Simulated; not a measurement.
**Phonon-limited resistivity of NiTe2 (P-3m1)**

Question: is the lattice of NiTe2 (P-3m1) stable, and if so, what are its coupling constant and resistivity?

Method: DFT PBEsol, scalar-relativistic, plane waves, PAW.

**Measured values to reproduce.**

“Topological Type-II Dirac Fermions Approaching the Fermi Level in a Transition Metal Dichalcogenide NiTe2” (2018, arxiv:1808.07610) reports for NiTe2, by low-temperature heat capacity (single crystal grown from Te solution): Sommerfeld coefficient γ (electronic specific heat coefficient) 5.71 mJ/(mol K²).

Report form: the programs' logs are mostly left out.

## 1. Starting point

The structure is trigonal, space group P-3m1 (No. 164). Conventional cell: a = 3.861 Å, b = 3.861 Å, c = 5.297 Å, α = 90.00°, β = 90.00°, γ = 120.00°. Ni has 6 Te at 2.59 Å nearest. Nearest to Te lie 3 Ni at 2.59 Å. Farther neighbours and most contacts between anions are not listed.

Structure file:

```cif
data_structure
_symmetry_space_group_name_H-M 'P 1'
_symmetry_Int_Tables_number 1
_cell_length_a 3.8610
_cell_length_b 3.8610
_cell_length_c 5.2970
_cell_angle_alpha 90.000
_cell_angle_beta 90.000
_cell_angle_gamma 120.000
_cell_volume 68.38
loop_
_atom_site_label
_atom_site_type_symbol
_atom_site_fract_x
_atom_site_fract_y
_atom_site_fract_z
_atom_site_occupancy
Ni1 Ni 0.00000 0.00000 0.00000 1
Te2 Te 0.33333 0.66667 0.25000 1
Te3 Te 0.66667 0.33333 0.75000 1
```

## 2. Relaxing cell and atoms

Lattice constant and positions set the bands and the force constants, so the cell is relaxed first.

Contents of input.yaml:

```yaml
crystal:
  lattice:
    - [3.861, 0.0, 0.0]
    - [-1.9305, 3.343724084, 0.0]
    - [0.0, 0.0, 5.297]
  atoms:
    - { symbol: Ni, position: [0.0, 0.0, 0.0] }
    - { symbol: Te, position: [0.3333333333, 0.6666666667, 0.25] }
    - { symbol: Te, position: [0.6666666667, 0.3333333333, 0.75] }
kpoints:
  mp_grid: { grid: [9, 9, 6] }
hamiltonian:
  xc: pbesol
scf:
  occupations: { method: gaussian, width: 0.1 }
output:
  forces: true
  stress: true
  eigenvalues: true
  write_density: true
  write_potential: true
  elf: true
  volumetric_format: npy
relax:
  adjacent_minimum: "off"
  f_tol: 0.005
  max_steps: 80
  cell: { stress_tol: 0.05 }
```

Launch:

```
$ dft run input.yaml --threads 8 --pin off --max-ram 16384MiB --backend cpu --events-out ev --progress --plain --runs-dir out
```

Elapsed: 7.4 s, on 8 threads of Arm Neoverse V1, shared host; peak memory 0.54 GiB.

This run has no spin polarisation, although Ni can carry a moment.

The steps of the relaxation:

| step | energy less that of the first step (eV) | largest force component (eV/Å) | pressure (GPa) | volume (Å³) |
| --- | --- | --- | --- | --- |
| 1 | 0.0000 | 0.2687 | -3.23 | 68.38 |
| 2 | -0.0091 | 0.0398 | 3.03 | 62.78 |
| 3 | -0.0291 | 0.1403 | -0.06 | 66.00 |
| 4 | -0.0322 | 0.0356 | 0.02 | 65.51 |
| 5 | -0.0324 | 0.0028 | -0.03 | 65.42 |
| 6* | -0.0316 | 0.0028 | -0.03 | 65.42 |

Relaxation steps marked * repeat the geometry before them on a plane-wave basis chosen anew for their cell, so energy and pressure can jump there.

The run keeps the 12 symmetry operations that it works with, so distortions that break them were not tested.

```csv
"conventional cell, symmetrised",before,after,change
a (Å),3.861,3.837,-0.6 %
b (Å),3.861,3.837,-0.6 %
c (Å),5.297,5.131,-3.1 %
volume (Å³/atom),22.79,21.81,-4.3 %
```

The relaxed structure:

```
Ni Te
1.0
     3.83690    0.00000    0.00000
    -1.91845    3.32285    0.00000
     0.00000    0.00000    5.13136
Ni Te
1 2
Direct
  0.00000 0.00000 0.00000
  0.33333 0.66667 0.25155
  0.66667 0.33333 0.74845
```

This step gave:

```yaml
pressure: -0.02618 GPa
volume_per_atom: 21.81 Å³
metallic_on_mesh: yes
gap_on_the_k_mesh: 0 eV
```

ELF in the ac plane at fractional y = 0.333, with atoms of Te within 0.2 Å of it. It is the smooth field of the valence electrons, not physical close to the nuclei.

Ten even steps from '0' (0.04) to '9' (0.62), each cell a mean:
```
33223577666776
53234787655688
74336885212478
85347873000268
84237873010268
73126885201478
52014887645788
31112689988997
22222368999974
45654334566432
68887421222123
89998641000125
89998741000136
99999751000136
89998741000136
78887531000124
45555432222233
33333344555544
```
Columns run along a (3.8 Å), rows up along c (5.1 Å). Atoms in or near the plane, at fractional coordinates: Te at (0.67, 0.75).

Valence density in the ac plane at fractional y = 0.333, with atoms of Te within 0.2 Å of it. It is the smooth field of the valence electrons, not physical close to the nuclei.

Ten steps, logarithmic in the rise over the least value, from '0' (0 e/Å³) to '9' (15 e/Å³), each cell a mean:
```
11211122222221
11111223454322
11111235787632
11011236899743
11001237999853
10001236888642
10000124566432
00000112333221
00000011222111
00110000111000
11111100000000
12221100000001
22222110000001
22222110000001
22222110000001
22222110000001
12222110000011
12221111111111
```
Columns run along a (3.8 Å), rows up along c (5.1 Å). Atoms in or near the plane, at fractional coordinates: Te at (0.67, 0.75).

Electrostatic potential energy in the ac plane at fractional y = 0.333, with atoms of Te within 0.2 Å of it. With pseudopotentials it is smooth inside the atoms' cores, unlike the true potential.

Ten even steps from '_' (-6 eV) to '@' (40 eV), each cell a mean:
```
==------====--::......::----
==========--::__________..--
--========::____==##**::__::
--========::__--@@@@@@**__..
--========::__==@@@@@@**__..
--========::__..**@@%%--__..
==========--..__..::::____::
============--::______..----
==============----::----====
============================
==------====================
----::----==================
--::::::----================
--::::::::--================
--::::::----================
----------==================
----------==================
==--------======--------====
```
Columns run along a (3.8 Å; values clipped at the 3rd and 97th percentile), rows up along c (5.1 Å). Atoms in or near the plane, at fractional coordinates: Te at (0.67, 0.75).

The largest force is now 0.0028 eV/Å and the largest stress component 0.041 GPa.

## 3. Relaxing tightly for phonons

Residual forces and stress shift phonon frequencies, so the cell is relaxed again, with tight thresholds and the mesh and smearing of this input.

Contents of input.yaml:

```yaml
crystal:
  lattice:
    - [3.8368977316, 0.0, 0.0]
    - [-1.9184488658, 3.3228509073, 0.0]
    - [0.0, 0.0, 5.1313557108]
  atoms:
    - { symbol: Ni, position: [0.0, 0.0, 0.0] }
    - { symbol: Te, position: [0.3333333333, 0.6666666667, 0.2515535208] }
    - { symbol: Te, position: [0.6666666667, 0.3333333333, 0.7484464792] }
kpoints:
  mp_grid: { grid: [9, 9, 6] }
hamiltonian:
  xc: pbesol
scf:
  occupations: { method: methfessel_paxton, width: 0.2 }
output:
  forces: true
  stress: true
  eigenvalues: true
relax:
  adjacent_minimum: "off"
  f_tol: 0.001
  max_steps: 60
  cell: { stress_tol: 0.01 }
```

Run time: 5.9 s. Hardware: 8 threads; peak memory 0.52 GiB.

Little changed from the start: no atom moved by 0.005 Å and no cell edge by 0.1 %.

Numbers from this step:

```
pressure        : 1.73e-4 GPa
volume per atom : 21.80 Å³
```

The largest force is now 1.5e-5 eV/Å and the largest stress component 2.1e-4 GPa, small enough for phonons.

## 4. Phonons: q 2×2×2, k 6×6×4

Before any scattering is computed, the phonons show whether the structure is a minimum.

Contents of input.yaml:

```yaml
crystal:
  lattice:
    - [3.8360011794, 0.0, 0.0]
    - [-1.9180005897, 3.3220744703, 0.0]
    - [0.0, 0.0, 5.1331936517]
  atoms:
    - { symbol: Ni, position: [0.0, 0.0, 0.0] }
    - { symbol: Te, position: [0.3333333333, 0.6666666667, 0.2514715731] }
    - { symbol: Te, position: [0.6666666667, 0.3333333333, 0.7485284269] }
kpoints:
  mp_grid: { grid: [6, 6, 4] }
hamiltonian:
  xc: pbesol
scf:
  occupations: { method: methfessel_paxton, width: 0.2 }
output:
  eigenvalues: true
phonons:
  method: dfpt
  qmesh: [2, 2, 2]
  temperatures: { t_max: 1000, t_step: 50 }
  qpath:
    path:
      - [[0.0, 0.0, 0.0], [0.5, 0.0, 0.0], [0.33333333, 0.33333333, 0.0], [0.0, 0.0, 0.0], [0.0, 0.0, 0.5], [0.5, 0.0, 0.5], [0.33333333, 0.33333333, 0.5], [0.0, 0.0, 0.5]]
      - [[0.5, 0.0, 0.5], [0.5, 0.0, 0.0]]
      - [[0.33333333, 0.33333333, 0.5], [0.33333333, 0.33333333, 0.0]]
    npoints: 10
```

The job ended after 32 s (8 threads; peak memory 0.72 GiB; 4 min of CPU time).

Numbers from this step:

```yaml
zero_point_energy: 0.07543 eV/cell
share_of_imaginary_modes_in_the_plain_interpolation_between_solved_wavevectors: 0
highest_frequency_solved_or_plainly_interpolated: 227.4 cm⁻¹
debye_temperature_second_moment: 276 K
```

Solved on the 2×2×2 mesh alone; all other wavevectors are interpolated. The phonon branches at the labelled points (cm⁻¹):

```
    point  branch 1  branch 2  branch 3  branch 4  branch 5  branch 6  branch 7  branch 8  branch 9
        Γ         0         0         0        98        98       158       208       227       227
  halfway        48        50        85       104       116       138       201       221       226
        M        80        83        95       102       113       140       197       215       223
  halfway        85        91        94       100       115       136       197       216       222
        K        90        90        95       111       111       132       196       219       219
  halfway        54        62        89       109       116       134       200       221       224
        Γ         0         0         0        98        98       158       208       227       227
  halfway        24        24        45       101       101       149       204       225       225
        A        34        34        68       103       103       138       200       222       222
  halfway        40        54        82        98       124       137       199       222       225
        L        68        70        78        95       133       148       200       222       226
  halfway        69        85        89        98       128       144       199       222       224
        H        76        93        93       117       117       136       198       222       222
  halfway        47        57        87       103       123       138       200       222       225
        A        34        34        68       103       103       138       200       222       222
jump to L        68        70        78        95       133       148       200       222       226
  halfway        74        78        91        93       124       144       199       219       224
        M        80        83        95       102       113       140       197       215       223
jump to H        76        93        93       117       117       136       198       222       222
  halfway        85        92        92       113       113       134       197       220       220
        K        90        90        95       111       111       132       196       219       219
```

Lowest modes at the softest wavevector of the mesh. Modes at q = (0.000, 0.000, 0.500), with each element's share of the kinetic energy:

```
mode  frequency (cm⁻¹)  Ni %  Te %
   1              34.5    17    83
   2              34.5    17    83
   3              68.5    17    83
   4             102.9     0   100
   5             102.9     0   100
   6             138.3     0   100
```

Displacements in mode 1 (34.5 cm⁻¹), the largest set to 1, in the home cell (x, y, z of the real part, then of the imaginary part):
```
Ni1  0.50  0.96  0.00 -0.11  0.06  0.00
Te2  0.52  1.00  0.00 -0.11  0.06  0.00
Te3 -0.52 -1.00  0.00  0.11 -0.06  0.00
```

Displacements in mode 6 (138.3 cm⁻¹), the largest set to 1, in the home cell:
```
Ni1  0.00  0.00  0.00
Te2  0.00  0.00 -1.00
Te3  0.00  0.00 -1.00
```

Among the solved wavevectors the lowest mode, translations apart, is 34.5 cm⁻¹, so these are real on this k mesh.

## 5. Resistivity: q 2×2×2, k 6×6×4, scattering 8×8×8

The cheapest meshes give a first estimate and the cost of a run.

Edit input.yaml of step 4 so:

```diff
@@ -27 +27,6 @@
     npoints: 10
+  electrical_resistivity:
+    mesh: [8, 8, 8]
+    temperatures: [20.0, 50.0, 80.0, 100.0, 150.0, 200.0, 273.0, 300.0, 400.0, 500.0, 600.0, 800.0]
+  superconductivity: { mesh: [8, 8, 8], eliashberg_equations: false }
+  electron_occupations: "off"
```

Wall time 57 s (8 threads); peak memory 0.85 GiB; 6.9 min of CPU time.

This step gave:

* resistivity at 300 K: 19.85 μΩ cm, mean of the axes
* coupling constant λ: 0.4648
* density of states at the Fermi level: 0.8149 states/eV a spin and cell
* log mean phonon energy ħω_log: 10.72 meV
* transport coupling constant λ_tr: 0.4772, 0.4772, 0.4832 (xx, yy, zz)
* Drude plasma energy: 5.139, 5.139, 5.444 eV (xx, yy, zz)
* resistivity times mean free path: 12.91, 12.91, 11.89 × 10⁻¹⁶ Ω m² (xx, yy, zz)
* second-moment phonon energy ħω₂: 13.69 meV

Resistivity, by row:

```csv
T (K),ρ_xx (μΩ cm),ρ_yy,ρ_zz,"ρ by Ziman's lowest order, mean","ρ by relaxation times, mean",within 2 % of the coarser mesh
20,0.1347,0.1347,0.1241,0.2054,0.1492,no
50,1.735,1.735,1.528,1.971,1.721,no
80,4.058,4.058,3.589,4.281,3.964,no
100,5.642,5.642,5.007,5.842,5.492,no
150,9.507,9.507,8.468,9.677,9.217,no
200,13.26,13.26,11.82,13.43,12.83,no
273,18.64,18.64,16.6,18.84,18.01,no
300,20.61,20.61,18.34,20.83,19.9,no
400,27.82,27.82,24.71,28.09,26.81,no
500,34.95,34.95,30.97,35.25,33.63,no
600,41.97,41.97,37.11,42.33,40.33,no
800,55.95,55.95,49.26,56.41,53.63,no
```

Some states were left unconverged by the eigensolver. By its own test the run is not converged in the mesh. λ = 0.465 and 19.9 μΩ cm at 300 K. The run's own test puts 59 % between its two finest meshes on the component of the resistivity at 300 K that moves most, so it is not converged. By the run's own test λ moves by 27 % between its two finest scattering meshes.

## 6. Coupling and resistivity: q 3×3×2, k 6×6×4, scattering 12×12×8

The next rung changes the q mesh, which sets the reach of the force constants and couplings; the scattering mesh, which samples the Fermi surface; the phonon self-energy between the q points, now taken in.

Edit input.yaml of step 5 so:

```diff
@@ -19,3 +19,3 @@
   method: dfpt
-  qmesh: [2, 2, 2]
+  qmesh: [3, 3, 2]
   temperatures: { t_max: 1000, t_step: 50 }
@@ -28,5 +28,4 @@
   electrical_resistivity:
-    mesh: [8, 8, 8]
+    mesh: [12, 12, 8]
     temperatures: [20.0, 50.0, 80.0, 100.0, 150.0, 200.0, 273.0, 300.0, 400.0, 500.0, 600.0, 800.0]
-  superconductivity: { mesh: [8, 8, 8], eliashberg_equations: false }
-  electron_occupations: "off"
+  superconductivity: { mesh: [12, 12, 8] }
```

Wall time 5.5 min (8 threads); peak memory 4.2 GiB.

This step gave:

```yaml
zero_point_energy: 0.07606 eV/cell
debye_temperature_second_moment: 277 K
resistivity_at_300_k: 17.75 μΩ cm, mean of the axes
coupling_constant_lambda: 0.4473
density_of_states_at_the_fermi_level: 0.8089 states/eV a spin and cell
log_mean_phonon_energy_omega_log: 11.38 meV
transport_coupling_constant_lambda_tr: 0.4633, 0.4633, 0.4621 (xx, yy, zz)
drude_plasma_energy: 5.402, 5.402, 5.504 eV (xx, yy, zz)
resistivity_times_mean_free_path: 12.64, 12.64, 11.39 × 10⁻¹⁶ Ω m² (xx, yy, zz)
second_moment_phonon_energy_omega: 13.86 meV
```

Eliashberg function α²F against phonon energy; read off at these points:

| phonon energy (meV) | α²F | α²F tr |
| --- | --- | --- |
| 0.1 | 0 | 0 |
| 0.8 | 0 | 0 |
| 1.6 | 9.0e-4 | 6.0e-4 |
| 2.3 | 0.0039 | 0.0028 |
| 3.2 | 0.0077 | 0.0066 |
| 3.8 | 0.0127 | 0.0118 |
| 4.7 | 0.0233 | 0.0241 |
| 5.4 | 0.0328 | 0.0336 |
| 6.0 | 0.0439 | 0.0448 |
| 6.9 | 0.0793 | 0.0842 |
| 7.6 | 0.0972 | 0.103 |
| 8.5 | 0.136 | 0.136 |
| 9.1 | 0.146 | 0.147 |
| 10.0 | 0.170 | 0.181 |
| 10.7 | 0.269 | 0.237 |
| 11.1 | 0.502 | 0.516 |
| 11.3 | 0.376 | 0.375 |
| 12.0 | 0.486 | 0.528 |
| 12.2 | 0.400 | 0.432 |
| 12.9 | 0.226 | 0.257 |
| 13.7 | 0.0873 | 0.0866 |
| 14.4 | 0.221 | 0.226 |
| 14.6 | 0.350 | 0.356 |
| 15.3 | 0.101 | 0.0947 |
| 15.9 | 0.0506 | 0.0441 |
| 16.8 | 0.0829 | 0.0951 |
| 17.5 | 0.162 | 0.174 |
| 18.1 | 0.0442 | 0.0426 |
| 19.0 | 0.0184 | 0.0156 |
| 19.7 | 0.0067 | 0.0042 |
| 20.6 | 0 | 0 |
| 21.2 | 0 | 0 |
| 22.1 | 0 | 0 |
| 22.8 | 0 | 0 |
| 23.4 | 0 | 0 |
| 24.3 | 0 | 0 |
| 24.7 | 0.422 | 0.465 |
| 25.0 | 0.212 | 0.244 |
| 25.8 | 0.0024 | 0.0035 |
| 26.5 | 0 | 0 |
| 27.4 | 0.451 | 0.490 |
| 27.6 | 0.468 | 0.505 |
| 28.0 | 0.0261 | 0.0238 |

The run reports squared frequencies that differ by up to 26 % between the solve mesh and the fine mesh. Some states were left unconverged by the eigensolver. By its own test the run is not converged in the mesh. λ = 0.447 and 17.8 μΩ cm at 300 K, against 0.465 and 19.9 in the run with q 2×2×2, k 6×6×4, scattering 8×8×8 (-3.8 % and -10.6 %). The run's own test puts 32 % between its two finest meshes on the component of the resistivity at 300 K that moves most, more than that change. By the run's own test λ moves by 18 % between its two finest scattering meshes.

## 7. Coupling and resistivity: q 3×3×2, k 9×9×6, scattering 12×12×8

The next rung changes the k mesh of the density and its response.

Edit input.yaml of step 6 so:

```diff
@@ -10,3 +10,3 @@
 kpoints:
-  mp_grid: { grid: [6, 6, 4] }
+  mp_grid: { grid: [9, 9, 6] }
 hamiltonian:
```

The mesh is denser.

The job ended after 8 min (8 threads; peak memory 4.3 GiB; 61 min of CPU time).

Numbers from this step:

| Property | Result |
| --- | --- |
| zero point energy | 0.07592 eV/cell |
| highest frequency, solved or plainly interpolated | 226.1 cm⁻¹ |
| resistivity at 300 K | 17.67 μΩ cm, mean of the axes |
| coupling constant λ | 0.4462 |
| density of states at the Fermi level | 0.8041 states/eV a spin and cell |
| log mean phonon energy ħω_log | 11.41 meV |
| transport coupling constant λ_tr | 0.4601, 0.4601, 0.4626 (xx, yy, zz) |
| Drude plasma energy | 5.414, 5.414, 5.514 eV (xx, yy, zz) |
| resistivity times mean free path | 12.62, 12.62, 11.41 × 10⁻¹⁶ Ω m² (xx, yy, zz) |

By its own test the run is not converged in the mesh. λ = 0.446 and 17.7 μΩ cm at 300 K, against 0.447 and 17.8 in the run with q 3×3×2, k 6×6×4, scattering 12×12×8 (-0.2 % and -0.5 %). By the run's own test λ moves by 18 % between its two finest scattering meshes.

[end of part 1 of 2]

[Logs are printed without paths, hosts, clocks, repeated set-up lines and the standing remarks that a program may print on its own settings, such as how far it seeks lower states.]

[Hosts, paths, dates, database ids (printed as entryN), source tags and the programs' standing remarks are cut or masked in the printed files.]
